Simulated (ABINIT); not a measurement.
An input for ABINIT 10.8.3.22 (patched build) (H (Cmce)):

```
acell 3*1.0 Angstrom
rprim 
  2.623481379900 -2.566904816800 0.000000000000
  2.623481379900 2.566904816800 0.000000000000
  0.000000000000 0.000000000000 4.141818000000
ntypat 1
znucl 1
natom 4
typat 1 1 1 1
xred 
  0.953295630000 0.046704370000 0.068508890000
  0.453295630000 0.546704370000 0.431491110000
  0.546704370000 0.453295630000 0.568508890000
  0.046704370000 0.953295630000 0.931491110000
pp_dirpath "pseudos"
pseudos "H.upf"
ecut 32
ngkpt 4 4 4
nshiftk 1
shiftk 0.11 0.21 0.31
kptopt 3
chksymbreak 0
iscf -2
irdden 1
istwfk *1
nband 18
nbdbuf 4
tolwfr 1e-09
nstep 60
prtvol 0
indata_prefix "in"
outdata_prefix "out"
tmpdata_prefix "tmp"
```

```sh
abinit run.abi > log
```

How long will it take on 1 MPI rank of Intel Xeon Platinum 8259CL at 2.50GHz (Skylake/Cascade Lake), shared host, and how much memory?

It took 36 s; on shared hardware allow 18 s to 72 s. Peak host memory was 0.12 GiB.

[Paths, hosts, dates, memory and timing lines, banners, echoed tables and standing remarks are left out of the program output.]

[Logs are printed without paths, hosts, clocks, repeated set-up lines and the standing remarks that a program may print on its own settings, such as how far it seeks lower states.]

[Runs of the session that timed out or met a known fault of the program may be left out.]

[Hosts, paths, dates, database ids (printed as entryN), source tags and the programs' standing remarks are cut or masked in the printed files.]

[G0W0 gaps are taken among the corrected bands and points alone; a level outside them can change the order at an edge.]

[Where the unnamed code stands beside ABINIT at settings called matched, ABINIT's density can come from a denser mesh and the files from another edition; pairs whose starting gaps differed by over 0.03 eV were left out, so agreement reads better than it is.]
